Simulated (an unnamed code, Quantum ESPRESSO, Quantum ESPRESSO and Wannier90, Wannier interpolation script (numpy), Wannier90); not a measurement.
**Spin Hall response of ZnAg**

How well does ZnAg turn a charge current into a spin current?

Program: Quantum ESPRESSO and Wannier90. Level of theory: PBE, plane waves, spinors with spin–orbit coupling; Wannier interpolation. Results are calculated unless marked as measured.

**1. The starting structure**

It takes space group Pm-3m (No. 221, cubic). Conventional cell: a = 3.156 Å, b = 3.156 Å, c = 3.156 Å, α = 90.00°, β = 90.00°, γ = 90.00°. Nearest to Zn lie 8 Ag at 2.73 Å. Nearest to Ag lie 8 Zn at 2.73 Å. Farther neighbours are not listed.

The cell is taken from the Crystallography Open Database. 

**2. Self-consistent run**

A spin Hall current needs spin–orbit coupling here, so the states are spinors from the start. The run fixes the density and the energy scale for the windows of the Wannier step.

scf.in

```
&control
  calculation = 'scf', prefix = 'w', outdir = './tmp', pseudo_dir = './pseudo'
/
&system
  ibrav = 0, nat = 2, ntyp = 2
  ecutwfc = 71
  occupations = 'smearing', smearing = 'fd', degauss = 0.003675
  nbnd = 55
  noncolin = .true., lspinorb = .true.
/
&electrons
  conv_thr = 1e-09, mixing_beta = 0.4, mixing_mode = 'plain', electron_maxstep = 100
/
CELL_PARAMETERS angstrom
 3.15600000 0.00000000 0.00000000
 0.00000000 3.15600000 0.00000000
 0.00000000 0.00000000 3.15600000
ATOMIC_SPECIES
 Zn 1.0 Zn.upf
 Ag 1.0 Ag.upf
ATOMIC_POSITIONS crystal
 Zn 0.50000000 0.50000000 0.50000000
 Ag 0.00000000 0.00000000 0.00000000
K_POINTS automatic
 7 7 7 0 0 0
```

Command:

```console
$ OMP_NUM_THREADS=1 mpirun -n 2 pw.x -nk 2 -in scf.in > scf.out
```

Log:

```text
[excerpt: banner, timings and solver notes left out]
Program PWSCF v.7.5 starts
     bravais-lattice index     =            0
     lattice parameter (alat)  =       5.9640  a.u.
     unit-cell volume          =     212.1327 (a.u.)^3
     number of atoms/cell      =            2
     number of atomic types    =            2
     number of electrons       =        39.00
     number of Kohn-Sham states=           55
     kinetic-energy cutoff     =      71.0000  Ry
     charge density cutoff     =     284.0000  Ry
     scf convergence threshold =      1.0E-09
     mixing beta               =       0.4000
     number of iterations used =            8  plain     mixing
     Exchange-correlation= PBE
                           (   1   4   3   4   0   0   0)
     Non magnetic calculation with spin-orbit
     celldm(1)=   5.963976  celldm(2)=   0.000000  celldm(3)=   0.000000
     celldm(4)=   0.000000  celldm(5)=   0.000000  celldm(6)=   0.000000
     crystal axes: (cart. coord. in units of alat)
               a(1) = (   1.000000   0.000000   0.000000 )
               a(2) = (   0.000000   1.000000   0.000000 )
               a(3) = (   0.000000   0.000000   1.000000 )
     reciprocal axes: (cart. coord. in units 2 pi/alat)
               b(1) = (  1.000000  0.000000  0.000000 )
               b(2) = (  0.000000  1.000000  0.000000 )
               b(3) = (  0.000000  0.000000  1.000000 )
     PseudoPot. # 1 for Zn read from file:
     ./pseudo/Zn.upf
     Pseudo is Norm-conserving + core correction, Zval = 20.0
     Generated using ONCVPSP code by D. R. Hamann
     PseudoPot. # 2 for Ag read from file:
     ./pseudo/Ag.upf
     Pseudo is Norm-conserving + core correction, Zval = 19.0
     Generated using ONCVPSP code by D. R. Hamann
     atomic species   valence    mass     pseudopotential
     Zn               20.00     1.00000     Zn( 1.00)
     Ag               19.00     1.00000     Ag( 1.00)
     48 Sym. Ops., with inversion, found
   Cartesian axes
     site n.     atom                  positions (alat units)
         1        Zn     tau(   1) = (   0.5000000   0.5000000   0.5000000  )
         2        Ag     tau(   2) = (   0.0000000   0.0000000   0.0000000  )
     number of k points=    20  Fermi-Dirac smearing, width (Ry)=  0.0037
                       cart. coord. in units 2pi/alat
        k(    1) = (   0.0000000   0.0000000   0.0000000), wk =   0.0029155
        k(    2) = (   0.0000000   0.0000000   0.1428571), wk =   0.0174927
[... cut ...]
   -62.5428 -62.5428 -42.6635 -42.6635 -37.5682 -37.5682 -37.5600 -37.5600
     9.2254   9.2254   9.3360   9.3360   9.5000   9.5000   9.6997   9.6997
     9.8235   9.8235  10.7352  10.7352  11.2797  11.2797  11.5703  11.5703
    12.3057  12.3057  12.6737  12.6737  14.9293  14.9293  17.1136  17.1136
    20.9603  20.9603  21.7963  21.7963  23.9125  23.9125  24.2474  24.2474
    27.8349  27.8349  30.7291  30.7291  37.1131  37.1131  38.7078
          k = 0.2857 0.4286 0.4286 (  2148 PWs)   bands (ev):
  -109.3958-109.3958 -75.6460 -75.6460 -65.6095 -65.6095 -62.5435 -62.5435
   -62.5429 -62.5429 -42.6656 -42.6656 -37.5713 -37.5713 -37.5631 -37.5631
     9.2234   9.2234   9.3015   9.3015   9.4819   9.4819   9.6683   9.6683
     9.9782   9.9782  10.7572  10.7572  11.1689  11.1689  11.3979  11.3979
    12.5190  12.5190  12.9418  12.9418  16.4349  16.4349  18.1955  18.1955
    19.0221  19.0221  21.1183  21.1183  22.9230  22.9230  25.2507  25.2507
    25.6834  25.6834  28.1473  28.1473  39.1280  39.1280  40.5215
          k = 0.4286 0.4286 0.4286 (  2170 PWs)   bands (ev):
  -109.3958-109.3958 -75.6458 -75.6458 -65.6098 -65.6098 -62.5436 -62.5436
   -62.5434 -62.5434 -42.6677 -42.6677 -37.5704 -37.5704 -37.5703 -37.5703
     9.2821   9.2821   9.3187   9.3187   9.5177   9.5177   9.9565   9.9565
     9.9735   9.9735  10.7158  10.7158  10.8305  10.8305  11.0475  11.0475
    12.9495  12.9495  12.9740  12.9740  17.9521  17.9521  19.3997  19.3997
    20.2823  20.2823  20.4152  20.4152  22.8218  22.8218  22.9393  22.9393
    22.9750  22.9750  25.3936  25.3936  43.1067  43.1279  43.1436
     the Fermi energy is    17.1223 ev
!    total energy              =    -728.04385009 Ry
     estimated scf accuracy    <          4.2E-10 Ry
     smearing contrib. (-TS)   =      -0.00043362 Ry
     internal energy E=F+TS    =    -728.04341647 Ry
     The total energy is F=E-TS. E is the sum of the following terms:
     one-electron contribution =    -380.66397386 Ry
     hartree contribution      =     208.10778293 Ry
     xc contribution           =     -91.25751001 Ry
     ewald contribution        =    -464.22971553 Ry
     convergence has been achieved in   9 iterations
     XML data file, charge density, pseudopotentials, collected wavefunctions
     Called by init_run:
     Called by electrons:
     Called by c_bands:
     Called by *egterg:
     Called by h_psi:
                                        0.00s GPU  (     375 calls)
     General routines
     Parallel routines
=------------------------------------------------------------------------------=
   JOB DONE.
=------------------------------------------------------------------------------=
=------------------------------------------------------------------------------=
   JOB DONE.
=------------------------------------------------------------------------------=
```

Wall time 22 s (2 MPI ranks of Arm Neoverse V2, shared host); 43 s of CPU time.

Read from the output:

```yaml
fermi_energy: 17.12 eV
```

The run, held to time reversal, converged; its Fermi energy lies at 17.12 eV on this program's zero.

**3. Reference path**

A path that lies mostly off the mesh serves as the test of the interpolation.

bands.in

```
&control
  calculation = 'bands', prefix = 'w', outdir = './tmp', pseudo_dir = './pseudo', verbosity = 'low'
/
&system
  ibrav = 0, nat = 2, ntyp = 2
  ecutwfc = 71
  occupations = 'smearing', smearing = 'fd', degauss = 0.003675
  nbnd = 55
  noncolin = .true., lspinorb = .true.
/
&electrons
  conv_thr = 1e-09, mixing_beta = 0.4, mixing_mode = 'plain', electron_maxstep = 100, diago_full_acc = .true.
/
CELL_PARAMETERS angstrom
 3.15600000 0.00000000 0.00000000
 0.00000000 3.15600000 0.00000000
 0.00000000 0.00000000 3.15600000
ATOMIC_SPECIES
 Zn 1.0 Zn.upf
 Ag 1.0 Ag.upf
ATOMIC_POSITIONS crystal
 Zn 0.50000000 0.50000000 0.50000000
 Ag 0.00000000 0.00000000 0.00000000
K_POINTS crystal_b
6
 0.00000000 0.00000000 0.00000000 10
 0.00000000 0.50000000 0.00000000 10
 0.50000000 0.50000000 0.00000000 10
 0.00000000 0.00000000 0.00000000 10
 0.50000000 0.50000000 0.50000000 10
 0.00000000 0.50000000 0.00000000 10
```

Command:

```console
$ OMP_NUM_THREADS=1 mpirun -n 2 pw.x -nk 2 -in bands.in > bands.out
```

Log:

```text
[excerpt: banner, timings and solver notes left out]
[banner, memory and clock lines left out]
     bravais-lattice index     =            0
     lattice parameter (alat)  =       5.9640  a.u.
     unit-cell volume          =     212.1327 (a.u.)^3
     number of atoms/cell      =            2
     number of atomic types    =            2
     number of electrons       =        39.00
     number of Kohn-Sham states=           55
     kinetic-energy cutoff     =      71.0000  Ry
     charge density cutoff     =     284.0000  Ry
     Exchange-correlation= PBE
[...]
-109.3959-109.3959 -75.6481 -75.6481 -65.6085 -65.6085 -62.5428 -62.5428
   -62.5412 -62.5412 -42.6566 -42.6566 -37.5658 -37.5658 -37.5414 -37.5414
     9.3351   9.3351   9.3758   9.3758   9.6783   9.6783   9.7584   9.7584
     9.9100   9.9100  10.4968  10.4968  11.1689  11.1689  11.7454  11.7454
    11.8119  11.8119  11.9736  11.9736  12.5920  12.5920  14.3885  14.3885
    27.3532  27.3532  27.5799  27.5799  27.9139  27.9139  28.1694  28.1694
    28.6053  28.6053  28.8868  28.8868  30.4317  30.4317  32.2886
     XML data file, pseudopotentials, collected wavefunctions
                                        0.00s GPU  (     839 calls)
                                        0.00s GPU  (     839 calls)
```

The job ended after 36 s (2 MPI ranks; 72 s of CPU time).

**4. States on the Wannier mesh**

This interface needs every point of a uniform mesh, without symmetry, and many empty states for the outer window.

nscf.in

```
&control
  calculation = 'nscf', prefix = 'w', outdir = './tmp', pseudo_dir = './pseudo', verbosity = 'low'
/
&system
  ibrav = 0, nat = 2, ntyp = 2
  ecutwfc = 71
  occupations = 'smearing', smearing = 'fd', degauss = 0.003675
  nbnd = 90
  noncolin = .true., lspinorb = .true.
  nosym = .true., noinv = .true.
/
&electrons
  conv_thr = 1e-09, mixing_beta = 0.4, mixing_mode = 'plain', electron_maxstep = 100, diago_full_acc = .true.
/
CELL_PARAMETERS angstrom
 3.15600000 0.00000000 0.00000000
 0.00000000 3.15600000 0.00000000
 0.00000000 0.00000000 3.15600000
ATOMIC_SPECIES
 Zn 1.0 Zn.upf
 Ag 1.0 Ag.upf
ATOMIC_POSITIONS crystal
 Zn 0.50000000 0.50000000 0.50000000
 Ag 0.00000000 0.00000000 0.00000000
K_POINTS crystal
64
 0.0000000000 0.0000000000 0.0000000000 0.01562500
 0.0000000000 0.0000000000 0.2500000000 0.01562500
 0.0000000000 0.0000000000 0.5000000000 0.01562500
 ... (the rest of the uniform mesh)
```

Command:

```console
$ OMP_NUM_THREADS=1 mpirun -n 2 pw.x -nk 2 -in nscf.in > nscf.out
```

Log:

```text
[excerpt: banner, timings and solver notes left out]
[banner, memory and clock lines left out]
     bravais-lattice index     =            0
     lattice parameter (alat)  =       5.9640  a.u.
     unit-cell volume          =     212.1327 (a.u.)^3
     number of atoms/cell      =            2
     number of atomic types    =            2
     number of electrons       =        39.00
     number of Kohn-Sham states=           90
     kinetic-energy cutoff     =      71.0000  Ry
     charge density cutoff     =     284.0000  Ry
[...]
39.0126  39.0126  39.0913  39.0913  42.1342  42.1342  42.1407  42.1407
    42.9385  42.9385  43.2040  43.2040  45.3739  45.3739  48.2342  48.2342
    50.2988  50.2988  50.3855  50.3855  54.7554  54.7554  54.8596  54.8596
    56.7887  56.7887  56.8653  56.8653  57.9076  57.9076  58.9798  58.9798
    59.0518  59.0518
     the Fermi energy is    17.5405 ev
     (compare with:    17.1223 eV, computed in scf)
     XML data file, pseudopotentials, collected wavefunctions
                                        0.00s GPU  (    1045 calls)
                                        0.00s GPU  (    1045 calls)
```

It took 100 s on 2 MPI ranks.

**5. Overlaps, projections and spin matrices**

Overlaps between neighbouring points give spreads and the position operator; the spin matrices serve the spin current.

pw2wan.in

```
&inputpp
  outdir = './tmp', prefix = 'w', seedname = 'w'
  write_mmn = .true., write_amn = .true., write_spn = .true., spn_formatted = .true.
/
```

Command:

```console
$ OMP_NUM_THREADS=1 mpirun -n 2 pw2wannier90.x -in pw2wan.in > pw2wannier90.out
```

Log:

```text
[excerpt: banner, timings and solver notes left out]
[banner, memory and clock lines left out]
     Reading nscf_save data
     ./tmp/w.save/
     IMPORTANT: XC functional enforced from input :
     Exchange-correlation= PBE
                           (   1   4   3   4   0   0   0)
     Any further DFT definition will be discarded
     Please, verify this is what you really want
     Check: negative core charge=   -0.000003
     Reading collected, re-writing distributed wavefunctions
      Spin CASE ( non-collinear )
  Wannier mode is: standalone
  -----------------
[...]
0.500000    0.500000    0.500000  0  1  1    1.000000
[... cut ...]
  *** Compute  A projections
  Number of local k points =       64
  AMN calculated
  ---------------
  *** Compute  M
  ---------------
  Number of local k points =       64
  MMN calculated
  ------------------
  *** Compute  Spin
  ------------------
  Number of local k points =       64
  SPIN calculated
  *** Orbital terms are not computed
  *** SHC terms are not computed
  ----------------
  *** Write bands
  ----------------
  *** Plot info is not printed
  *** Parity info is not printed
  ------------
  *** Stop pp
  ------------
     Internal routines:
     Internal routines:
```

It took 29 s on 2 MPI ranks; 58 s of CPU time.

**6. Wannier90**

The subspace is chosen for smoothness across the zone with the frozen states kept; with no localisation steps the functions are the projections of the trial orbitals on that subspace.

w.win

```
num_wann = 36
num_bands = 74
exclude_bands = 1-16
dis_win_max = 54.35
dis_froz_max = 20.12
dis_num_iter = 100
dis_conv_tol = 1e-7
dis_mix_ratio = 0.8
num_iter = 0
conv_tol = 1e-6
conv_window = 4
num_print_cycles = 50
guiding_centres = true
spinors = true
spn_formatted = true
write_u_matrices = true
begin projections
f=0.500000,0.500000,0.500000:s;p;d
f=0.000000,0.000000,0.000000:s;p;d
end projections
begin unit_cell_cart
ang
 3.15600000 0.00000000 0.00000000
 0.00000000 3.15600000 0.00000000
 0.00000000 0.00000000 3.15600000
end unit_cell_cart
begin atoms_frac
Zn 0.50000000 0.50000000 0.50000000
Ag 0.00000000 0.00000000 0.00000000
end atoms_frac
mp_grid = 4 4 4
begin kpoints
 0.0000000000 0.0000000000 0.0000000000
 0.0000000000 0.0000000000 0.2500000000
 0.0000000000 0.0000000000 0.5000000000
 ... (the rest of the uniform mesh)
end kpoints
```

Command:

```console
$ OMP_NUM_THREADS=1 mpirun -n 2 wannier90.x w > wannier90.out
```

Log:

```text
[excerpt: banners, tables of k-points and intermediate centres left out]
                                    SYSTEM
                                    ------
                              Lattice Vectors (Ang)
                    a_1     3.156000   0.000000   0.000000
                    a_2     0.000000   3.156000   0.000000
                    a_3     0.000000   0.000000   3.156000
                   Unit Cell Volume:      31.43482  (Ang^3)
                        Reciprocal-Space Vectors (Ang^-1)
                    b_1     1.990870   0.000000   0.000000
                    b_2     0.000000   1.990870   0.000000
                    b_3     0.000000   0.000000   1.990870
 *----------------------------------------------------------------------------*
 |   Site       Fractional Coordinate          Cartesian Coordinate (Ang)     |
 +----------------------------------------------------------------------------+
 | zn   1   0.50000   0.50000   0.50000   |    1.57800   1.57800   1.57800    |
 | ag   1   0.00000   0.00000   0.00000   |    0.00000   0.00000   0.00000    |
 *----------------------------------------------------------------------------*
                                ------------
                                K-POINT GRID
                                ------------
             Grid size =  4 x  4 x  4      Total points =   64
 *---------------------------------- MAIN ------------------------------------*
 |  Number of Wannier Functions               :                36             |
 |  Number of Objective Wannier Functions     :                36             |
 |  Number of input Bloch states              :                74             |
[... cut ...]
  WF centre and spread    4  (  1.578000,  1.578000,  1.578000 )     1.62297143
  WF centre and spread    5  (  1.578000,  1.578000,  1.578000 )     1.62297206
  WF centre and spread    6  (  1.578000,  1.578000,  1.578000 )     1.62297206
  WF centre and spread    7  (  1.578000,  1.578000,  1.578000 )     1.62297206
  WF centre and spread    8  (  1.578000,  1.578000,  1.578000 )     1.62297206
  WF centre and spread    9  (  1.578000,  1.578000,  1.578000 )     0.43303175
  WF centre and spread   10  (  1.578000,  1.578000,  1.578000 )     0.43303175
  WF centre and spread   11  (  1.578000,  1.578000,  1.578000 )     0.49837784
  WF centre and spread   12  (  1.578000,  1.578000,  1.578000 )     0.49837784
  WF centre and spread   13  (  1.578000,  1.578000,  1.578000 )     0.49837784
  WF centre and spread   14  (  1.578000,  1.578000,  1.578000 )     0.49837784
  WF centre and spread   15  (  1.578000,  1.578000,  1.578000 )     0.43303175
  WF centre and spread   16  (  1.578000,  1.578000,  1.578000 )     0.43303175
  WF centre and spread   17  (  1.578000,  1.578000,  1.578000 )     0.49837784
  WF centre and spread   18  (  1.578000,  1.578000,  1.578000 )     0.49837784
  WF centre and spread   19  (  0.000000,  0.000000, -0.000000 )     2.12743375
  WF centre and spread   20  (  0.000000,  0.000000, -0.000000 )     2.12743375
  WF centre and spread   21  ( -0.000000,  0.000000, -0.000000 )     2.06663577
  WF centre and spread   22  (  0.000000,  0.000000,  0.000000 )     2.06663577
  WF centre and spread   23  ( -0.000000,  0.000000,  0.000000 )     2.06663643
  WF centre and spread   24  ( -0.000000,  0.000000, -0.000000 )     2.06663643
  WF centre and spread   25  ( -0.000000, -0.000000, -0.000000 )     2.06663643
  WF centre and spread   26  (  0.000000, -0.000000,  0.000000 )     2.06663643
  WF centre and spread   27  ( -0.000000, -0.000000, -0.000000 )     0.65929354
  WF centre and spread   28  ( -0.000000,  0.000000, -0.000000 )     0.65929354
  WF centre and spread   29  ( -0.000000,  0.000000,  0.000000 )     0.65323981
  WF centre and spread   30  (  0.000000,  0.000000, -0.000000 )     0.65323981
  WF centre and spread   31  ( -0.000000, -0.000000, -0.000000 )     0.65323981
  WF centre and spread   32  ( -0.000000,  0.000000,  0.000000 )     0.65323981
  WF centre and spread   33  (  0.000000,  0.000000, -0.000000 )     0.65929355
  WF centre and spread   34  (  0.000000, -0.000000, -0.000000 )     0.65929355
  WF centre and spread   35  ( -0.000000,  0.000000, -0.000000 )     0.65323984
  WF centre and spread   36  ( -0.000000, -0.000000, -0.000000 )     0.65323984
  Sum of centres and spreads ( 28.404000, 28.404000, 28.404000 )    41.02923601
         Spreads (Ang^2)       Omega I      =    22.734714182
        ================       Omega D      =     0.000046787
                               Omega OD     =    18.294475038
    Final Spread (Ang^2)       Omega Total  =    41.029236008
 Writing checkpoint file w.chk... done
 *---------------------------------------------------------------------------*
 |                               PLOTTING                                    |
 *---------------------------------------------------------------------------*
 *===========================================================================*
 *===========================================================================*
 All done: wannier90 exiting
```

Read from the output:

```yaml
gauge_invariant_spread: 22.73 Å²
diagonal_spread: 4.68e-5 Å²
off_diagonal_spread: 18.29 Å²
total_spread: 41.03 Å²
```

[end of part 1 of 2]

[Logs and program files are shortened in this print: banners, set-up blocks, solver, clock and traceback lines can be left out without a mark of their own.]

[Logs are printed without paths, hosts, clocks, repeated set-up lines and the standing remarks that a program may print on its own settings, such as how far it seeks lower states.]

[Hosts, paths, dates, database ids (printed as entryN), source tags and the programs' standing remarks are cut or masked in the printed files.]

[Where a cell is said to come from a database of computed structures, the database is the Materials Project.]

[Lattice constants of own cells that a recipe calls measured were typed without a cited source.]
